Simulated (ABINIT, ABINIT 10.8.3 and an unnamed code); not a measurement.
**Excitons of RbCdF3 (Pm-3m): kernels and approximations**

Aim: the absorption spectrum of RbCdF3 (Pm-3m) with electron-hole interaction, and what each part of the kernel does.

Method: LDA and many-body steps on it, plane waves, in ABINIT 10.8.3 and the unnamed code.

This is a report of a sequence of runs, with most program output left out.

### 1. Starting point

The structure is cubic, space group Pm-3m (No. 221). The conventional cell has a = 4.425 Å, b = 4.425 Å, c = 4.425 Å, α = 90.00°, β = 90.00°, γ = 90.00°. Nearest to Rb lie 12 F at 3.13 Å. Nearest to Cd lie 6 F at 2.21 Å. Nearest to F lie 2 Cd at 2.21 Å and 4 Rb at 3.13 Å. Farther neighbours and most contacts between anions are not listed.

As a file:

```cif
data_structure
_symmetry_space_group_name_H-M 'P 1'
_symmetry_Int_Tables_number 1
_cell_length_a 4.4250
_cell_length_b 4.4250
_cell_length_c 4.4250
_cell_angle_alpha 90.000
_cell_angle_beta 90.000
_cell_angle_gamma 90.000
_cell_volume 86.64
loop_
_atom_site_label
_atom_site_type_symbol
_atom_site_fract_x
_atom_site_fract_y
_atom_site_fract_z
_atom_site_occupancy
Rb1 Rb 0.00000 0.00000 0.00000 1
Cd2 Cd 0.50000 0.50000 0.50000 1
F3 F 0.00000 0.50000 0.50000 1
F4 F 0.50000 0.00000 0.50000 1
F5 F 0.50000 0.50000 0.00000 1
```

The cell and positions are those that the Materials Project relaxed with its own functionals (PBE, PBE+U or r2SCAN), kept fixed.

### 2. Empty states on the mesh, 2×2×2 mesh, 73 bands

This step: ABINIT 10.8.3; DFT, LDA, plane waves, norm-conserving pseudopotentials.

The sums over transitions need many empty states on a uniform mesh; this step solves for them.

The input, run.abi:

```
acell 3*1.0 Angstrom
rprim 
  4.424980730000 0.000000000000 0.000000000000
  0.000000000000 4.424980730000 0.000000000000
  0.000000000000 0.000000000000 4.424980730000
ntypat 3
znucl 37 48 9
natom 5
typat 1 2 3 3 3
xred 
  0.000000000000 0.000000000000 0.000000000000
  0.500000000000 0.500000000000 0.500000000000
  0.000000000000 0.500000000000 0.500000000000
  0.500000000000 0.000000000000 0.500000000000
  0.500000000000 0.500000000000 0.000000000000
pp_dirpath "pseudos"
pseudos "Rb.upf, Cd.upf, F.upf"
ecut 47
ngkpt 2 2 2
nshiftk 1
shiftk 0 0 0
kptopt 1
chksymbreak 0
iscf -2
irdden 1
istwfk *1
nband 73
nbdbuf 6
tolwfr 1e-09
nstep 60
prtvol 0
indata_prefix "in"
outdata_prefix "out"
tmpdata_prefix "tmp"
```

Command:

```
$ OMP_NUM_THREADS=1 mpirun -n 4 abinit run.abi > log
```

Numbers from this step:

| Property | Result |
| --- | --- |
| gap | 2.920 eV |
| k of the valence top | 0.5, 0.5, 0.5 |
| k of the conduction bottom | 0, 0, 0 |
| least direct gap | 4.460 eV |
| k points computed | 4 |
| lowest point of the top converged band, above the valence top | 33.38 eV |

On this mesh the gap is 2.920 eV.

The density comes from a self-consistent run that is not shown.

### 3. Screening, 2×2×2 mesh, 67 bands, screening to 98 eV

The RPA dielectric matrix is built and inverted for each q.

This step: RPA screening on LDA, plane waves, norm-conserving pseudopotentials.

Changes to run.abi since step 2:

```diff
@@ -23,10 +23,11 @@
 chksymbreak 0
-iscf -2
-irdden 1
 istwfk *1
-nband 73
-nbdbuf 6
-tolwfr 1e-09
-nstep 60
-prtvol 0
+occopt 1
+irdwfk 1
+optdriver 3
+nband 67
+ecuteps 3.6
+inclvkb 2
+awtr 1
+symchi 1
 indata_prefix "in"
```

Numbers from this step:

| Quantity | Value |
| --- | --- |
| ε∞ with local fields, on this mesh, along the program's q direction | 2.4 |
| the same without local fields | 2.546 |
| plasma frequency | 28.21 eV |
| plane waves in the screening matrix | 179 |

Local fields lower ε∞ by 6 %. On a Γ-centred mesh this coarse the value itself is usually too large, while a short band sum pulls it down.

### 4. Self-energy, 2×2×2 mesh, 67 bands, screening to 98 eV

The self-energy is evaluated for the states that the input lists, and the levels follow from it, in one-shot runs by the linearised quasiparticle equation.

This step: G0W0 on LDA, plane waves, norm-conserving pseudopotentials.

Changes to run.abi since step 3:

```diff
@@ -26,8 +26,17 @@
 irdwfk 1
-optdriver 3
+optdriver 4
 nband 67
+gwcalctyp 0
+ecutsigx 47
+symsigma 1
+nkptgw 2
+kptgw 
+  0.5000000000 0.5000000000 0.5000000000
+  0.0000000000 0.0000000000 0.0000000000
+bdgw 
+  24 28
+  23 28
 ecuteps 3.6
-inclvkb 2
-awtr 1
-symchi 1
+irdscr 1
+ppmodel 1
 indata_prefix "in"
```

Numbers from this step:

```
G0W0 gap on the points computed              : 6.526 eV
starting gap on the mesh                     : 2.920 eV
k of the valence top                         : 0.5, 0.5, 0.5
k of the conduction bottom                   : 0, 0, 0
least direct G0W0 gap on the computed points : 8.266 eV
```

The gap on the mesh goes from 2.92 eV to 6.53 eV, a correction of +3.61 eV.

The gap opens by 3.606 eV; the next steps shift the empty bands rigidly by 3.606 eV. The least direct G0W0 gap is 8.266 eV, so this shift leaves the direct transitions −0.20 eV off.

### 5. Excitons

Optical absorption needs the electron-hole interaction, solved here in a basis of vertical transitions on the mesh.

This step: Bethe-Salpeter equation on LDA with a scissors shift, plane waves, norm-conserving pseudopotentials.

Changes to run.abi since step 4:

```diff
@@ -26,17 +26,17 @@
 irdwfk 1
-optdriver 4
-nband 67
-gwcalctyp 0
-ecutsigx 47
-symsigma 1
-nkptgw 2
-kptgw 
-  0.5000000000 0.5000000000 0.5000000000
-  0.0000000000 0.0000000000 0.0000000000
-bdgw 
-  24 28
-  23 28
+optdriver 99
+bs_calctype 1
+mbpt_sciss 3.606 eV
+bs_loband 12
+nband 28
+bs_exchange_term 1
+bs_coulomb_term 11
+bs_coupling 0
+bs_algorithm 1
+bs_freq_mesh 0 14 0.1 eV
+zcut 0.15 eV
 ecuteps 3.6
+ecutwfn 23.5
+inclvkb 2
 irdscr 1
-ppmodel 1
 indata_prefix "in"
```

This step gave:

```yaml
direct_gap_of_the_transition_levels: 8.066 eV
transitions_in_the_window: 336
first_strong_exciton_over_a_fiftieth_of_the_strongest_listed: 6.227 eV
lowest_state: 6.227 eV
binding_of_the_lowest_state_below_the_direct_gap: 1.839 eV
coulomb_term_of_one_mesh_cell: 1.925 eV
```

The binding is 0.96 times the screened Coulomb term of one mesh cell (1.93 eV), so it is not shown settled.

The lowest state lies at 6.227 eV, 1.839 eV under the direct gap.

Lines within 3 meV are set at the lowest of them, and the highest group, which the list may cut short, is left out. Exciton lines, with heights relative to the strongest:

```
position (eV)  lines merged  oscillator strength, relative
        6.228             3                            100
        6.343             3                            0.0
        7.918             3                             35
        8.425             3                            0.0
        8.472             3                            0.0
```

The ε₂ has structure finer than the step of the table below, so its rows give means over 0.5 eV, whole bins alone (the curve runs from 0 to 13.9 eV). Peaks (eV: height): BSE 6.20: 4.39, 7.90: 1.69, 8.90: 2.92, 10.20: 1.80; no electron-hole interaction 8.10: 2.80, 9.80: 0.805, 11.00: 2.06, 12.30: 3.62, 13.20: 1.49, 13.80: 1.13; Kohn-Sham, no shift 4.50: 2.75, 6.20: 0.791, 7.40: 2.06, 8.70: 3.61, 9.60: 1.50, 10.20: 1.12, 12.70: 0.686.

Mean over the three Cartesian directions of q; broadening 0.15 eV; transition window only. Limits: finite bands, cutoff and mesh; d shell near the gap, gap tends to lie low; no spin-orbit coupling; coarse k mesh; exciton not shown settled in the k mesh. ε₂ against photon energy; means over each step:

```
photon energy (eV)      BSE  no electron-hole interaction  Kohn-Sham, no shift
               0.5   0.0015                        6.0e-4              0.00258
               1.0  0.00304                       0.00121              0.00545
               1.5  0.00481                       0.00188              0.00908
               2.0  0.00689                       0.00260               0.0141
               2.5  0.00956                       0.00342               0.0225
               3.0   0.0132                       0.00441               0.0391
               3.5   0.0186                       0.00558               0.0862
               4.0   0.0273                       0.00709                0.402
               4.5   0.0435                       0.00906                 1.77
               5.0   0.0817                        0.0118                0.303
               5.5    0.228                        0.0160                0.142
               6.0     1.90                        0.0230                0.470
               6.5     1.60                        0.0367                0.347
               7.0    0.263                        0.0726                0.958
               7.5    0.382                         0.256                 1.38
               8.0     1.08                          1.75                0.654
               8.5    0.935                         0.475                 2.48
               9.0     2.17                         0.144                 2.12
               9.5    0.643                         0.355                 1.05
              10.0     1.32                         0.436                0.868
              10.5     1.35                         0.666                0.565
              11.0    0.700                          1.59                0.235
              11.5    0.552                         0.579                0.105
              12.0    0.343                          1.99                0.304
              12.5    0.343                          2.64                0.453
              13.0    0.221                         0.994                0.225
              13.5    0.143                         0.910               0.0923
```

### 6. Triplet (no exchange term)

Changes to run.abi since step 5:

```diff
@@ -29,5 +29,5 @@
 mbpt_sciss 3.606 eV
-bs_loband 12
-nband 28
-bs_exchange_term 1
+bs_loband 17
+nband 27
+bs_exchange_term 0
 bs_coulomb_term 11
@@ -35,3 +35,3 @@
 bs_algorithm 1
-bs_freq_mesh 0 14 0.1 eV
+bs_freq_mesh 0 12 0.1 eV
 zcut 0.15 eV
```

The lowest triplet lies at 6.197 eV; without spin-orbit coupling triplets are dark, so no spectrum is read.

### 7. Beyond Tamm-Dancoff

Changes to run.abi since step 6:

```diff
@@ -31,5 +31,5 @@
 nband 27
-bs_exchange_term 0
+bs_exchange_term 1
 bs_coulomb_term 11
-bs_coupling 0
+bs_coupling 1
 bs_algorithm 1
```

This step gave:

| Item | Value |
| --- | --- |
| direct gap of the transition levels | 8.066 eV |
| transitions in the window | 144 |
| lowest state | 6.24 eV |
| binding of the lowest state below the direct gap | 1.826 eV |
| Coulomb term of one mesh cell | 1.925 eV |

The binding is 0.95 times the screened Coulomb term of one mesh cell (1.93 eV), so it is not shown settled.

The lowest state lies at 6.240 eV, 1.826 eV under the direct gap.

### 8. Dielectric constant by perturbation theory

This step: unnamed code; DFT, LDA, linear response to an electric field, plane waves, PAW.

The response to a uniform field gives ε∞, a yardstick for the screening that GW builds on its mesh.

The input, input.yaml:

```yaml
crystal:
  lattice:
    - [4.42498073, 0.0, 0.0]
    - [0.0, 4.42498073, 0.0]
    - [0.0, 0.0, 4.42498073]
  atoms:
    - { symbol: Rb, position: [0.0, 0.0, 0.0] }
    - { symbol: Cd, position: [0.5, 0.5, 0.5] }
    - { symbol: F, position: [0.0, 0.5, 0.5] }
    - { symbol: F, position: [0.5, 0.0, 0.5] }
    - { symbol: F, position: [0.5, 0.5, 0.0] }
kpoints:
  mp_grid: { grid: [6, 6, 6] }
hamiltonian:
  xc: lda
scf:
  occupations: { method: fixed }
dielectric: {}
```

Command:

```
$ dft run input.yaml --threads 4 --pin off --max-ram 5529MiB --backend cpu --events-out ev --progress --plain --runs-dir out
```

Wall time 5.7 s (4 threads); peak memory 0.69 GiB; 21 s of CPU time.

The field response gives a mean ε∞ of 2.50, which the model screening below takes as its input.

### 9. Model screening

This step: ABINIT 10.8.3; Bethe-Salpeter equation on LDA with a scissors shift, plane waves, norm-conserving pseudopotentials.

Changes to run.abi since step 7:

```diff
@@ -29,9 +29,9 @@
 mbpt_sciss 3.606 eV
-bs_loband 17
-nband 27
+bs_loband 12
+nband 28
 bs_exchange_term 1
-bs_coulomb_term 11
-bs_coupling 1
-bs_algorithm 1
-bs_freq_mesh 0 12 0.1 eV
+bs_coulomb_term 21
+bs_coupling 0
+bs_algorithm 2
+bs_freq_mesh 0 14 0.1 eV
 zcut 0.15 eV
@@ -40,3 +40,6 @@
 inclvkb 2
-irdscr 1
+mdf_epsinf 2.5
+irdden 1
+bs_haydock_niter 300
+bs_haydock_tol -0.02 0
 indata_prefix "in"
```

Command:

```
$ OMP_NUM_THREADS=1 mpirun -n 4 abinit run.abi > log
```

This step gave:

- direct gap of the transition levels: 8.066 eV
- transitions in the window: 336
- Coulomb term of one mesh cell: 1.847 eV

The ε₂ has structure finer than the step of the table below, so its rows give means over 0.25 eV, whole bins alone (the curve runs from 0 to 13.9 eV). Peaks (eV: height): BSE 6.300: 4.52, 8.000: 1.75, 8.900: 3.18, 10.300: 1.83; no electron-hole interaction 8.100: 2.80, 9.800: 0.805, 11.000: 2.06, 12.300: 3.62, 13.200: 1.49, 13.800: 1.13; Kohn-Sham, no shift 4.500: 2.75, 6.200: 0.791, 7.400: 2.06, 8.700: 3.61, 9.600: 1.50, 10.200: 1.12, 12.700: 0.686.

Mean over the three Cartesian directions of q; broadening 0.15 eV; transition window only. Limits: finite bands, cutoff and mesh; d shell near the gap, gap tends to lie low; no spin-orbit coupling; coarse k mesh; exciton not shown settled in the k mesh. ε₂ against photon energy; means over each step:

```
photon energy (eV)      BSE  no electron-hole interaction  Kohn-Sham, no shift
              0.25   7.0e-4                        3.0e-4              0.00125
              0.50  0.00140                        6.0e-4              0.00258
              0.75  0.00215                        9.0e-4              0.00395
              1.00  0.00290                       0.00121              0.00543
              1.25  0.00375                       0.00153              0.00708
              1.50  0.00463                       0.00187              0.00903
              1.75  0.00560                       0.00223               0.0113
              2.00  0.00663                        0.0026               0.0140
              2.25  0.00785                       0.00300               0.0176
              2.50  0.00920                       0.00341               0.0222
              2.75   0.0108                       0.00390               0.0287
              3.00   0.0126                       0.00440               0.0384
              3.25   0.0148                       0.00495               0.0539
              3.50   0.0176                       0.00558               0.0823
              3.75   0.0210                       0.00625                0.144
              4.00   0.0255                       0.00708                0.328
              4.25   0.0315                       0.00800                 1.20
              4.50   0.0398                       0.00904                 2.24
              4.75   0.0521                        0.0103                0.761
              5.00   0.0715                        0.0118                0.263
              5.25    0.105                        0.0136                0.154
              5.50    0.175                        0.0159                0.135
              5.75    0.354                        0.0189                0.184
              6.00     1.10                        0.0228                0.477
              6.25     3.40                        0.0282                0.614
              6.50     1.94                        0.0362                0.294
              6.75    0.547                        0.0485                0.337
              7.00    0.275                        0.0700                0.894
              7.25    0.217                         0.113                 1.77
              7.50    0.270                         0.223                 1.48
              7.75    0.643                         0.652                0.594
              8.00     1.40                          2.14                0.559
              8.25    0.722                          1.38                 1.30
              8.50    0.617                         0.384                 2.47
              8.75     1.70                         0.184                 3.33
              9.00     2.54                         0.137                 2.12
              9.25     1.47                         0.151                0.852
              9.50    0.624                         0.305                 1.11
              9.75    0.491                         0.676                 1.05
             10.00     1.04                         0.387                0.798
             10.25     1.72                         0.283                0.927
             10.50     1.43                         0.557                0.516
             10.75     1.14                          1.47                0.392
             11.00    0.814                          1.80                0.218
             11.25    0.484                         0.860                0.114
             11.50    0.593                         0.503               0.0982
             11.75    0.520                         0.856                0.139
             12.00    0.330                          1.99                0.339
             12.25    0.366                          3.15                0.344
             12.50    0.313                          2.86                0.445
             12.75    0.414                          1.17                0.522
             13.00    0.263                         0.875                0.183
             13.25    0.118                          1.26               0.0914
             13.50    0.109                         0.758               0.0846
             13.75    0.217                         0.975                0.136
```

### 10. Empty states on the mesh, 4×4×4 mesh, 42 bands

This step: DFT, LDA, plane waves, norm-conserving pseudopotentials.

Changes to run.abi since step 9:

```diff
@@ -18,28 +18,15 @@
 ecut 47
-ngkpt 2 2 2
+ngkpt 4 4 4
 nshiftk 1
-shiftk 0 0 0
-kptopt 1
+shiftk 0.11 0.21 0.31
+kptopt 3
 chksymbreak 0
+iscf -2
+irdden 1
 istwfk *1
-occopt 1
-irdwfk 1
-optdriver 99
-bs_calctype 1
-mbpt_sciss 3.606 eV
-bs_loband 12
-nband 28
-bs_exchange_term 1
-bs_coulomb_term 21
-bs_coupling 0
-bs_algorithm 2
-bs_freq_mesh 0 14 0.1 eV
-zcut 0.15 eV
-ecuteps 3.6
-ecutwfn 23.5
-inclvkb 2
-mdf_epsinf 2.5
-irdden 1
-bs_haydock_niter 300
-bs_haydock_tol -0.02 0
+nband 42
+nbdbuf 4
+tolwfr 1e-09
+nstep 60
+prtvol 0
 indata_prefix "in"
```

This step gave:

| Item | Value |
| --- | --- |
| gap | 3.130 eV |
| k of the valence top | -0.4725, -0.4475, -0.4225 |
| k of the conduction bottom | 0.0275, 0.0525, 0.0775 |
| least direct gap | 4.607 eV |
| k points computed | 64 |
| lowest point of the top converged band, above the valence top | 14.19 eV |

On this mesh the gap is 3.130 eV.

### 11. Denser, shifted k mesh (4×4×4)

This step: Bethe-Salpeter equation on LDA with a scissors shift, plane waves, norm-conserving pseudopotentials.

Changes to run.abi since step 10:

```diff
@@ -23,10 +23,23 @@
 chksymbreak 0
-iscf -2
+istwfk *1
+occopt 1
+irdwfk 1
+optdriver 99
+bs_calctype 1
+mbpt_sciss 3.606 eV
+bs_loband 12
+nband 28
+bs_exchange_term 1
+bs_coulomb_term 21
+bs_coupling 0
+bs_algorithm 2
+bs_freq_mesh 0 14 0.1 eV
+zcut 0.15 eV
+ecuteps 3
+ecutwfn 23.5
+inclvkb 2
+mdf_epsinf 2.5
 irdden 1
-istwfk *1
-nband 42
-nbdbuf 4
-tolwfr 1e-09
-nstep 60
-prtvol 0
+bs_haydock_niter 300
+bs_haydock_tol -0.02 0
 indata_prefix "in"
```

This step gave:

```
direct gap of the transition levels : 8.213 eV
transitions in the window           : 2688
Coulomb term of one mesh cell       : 0.9234 eV
```

[end of part 1 of 2]

[Paths, hosts, dates, memory and timing lines, banners, echoed tables and standing remarks are left out of the program output.]

[Logs are printed without paths, hosts, clocks, repeated set-up lines and the standing remarks that a program may print on its own settings, such as how far it seeks lower states.]

[Runs of the session that timed out or met a known fault of the program may be left out.]

[Hosts, paths, dates, database ids (printed as entryN), source tags and the programs' standing remarks are cut or masked in the printed files.]

[G0W0 gaps are taken among the corrected bands and points alone; a level outside them can change the order at an edge.]

[Where the unnamed code stands beside ABINIT at settings called matched, ABINIT's density can come from a denser mesh and the files from another edition; pairs whose starting gaps differed by over 0.03 eV were left out, so agreement reads better than it is.]
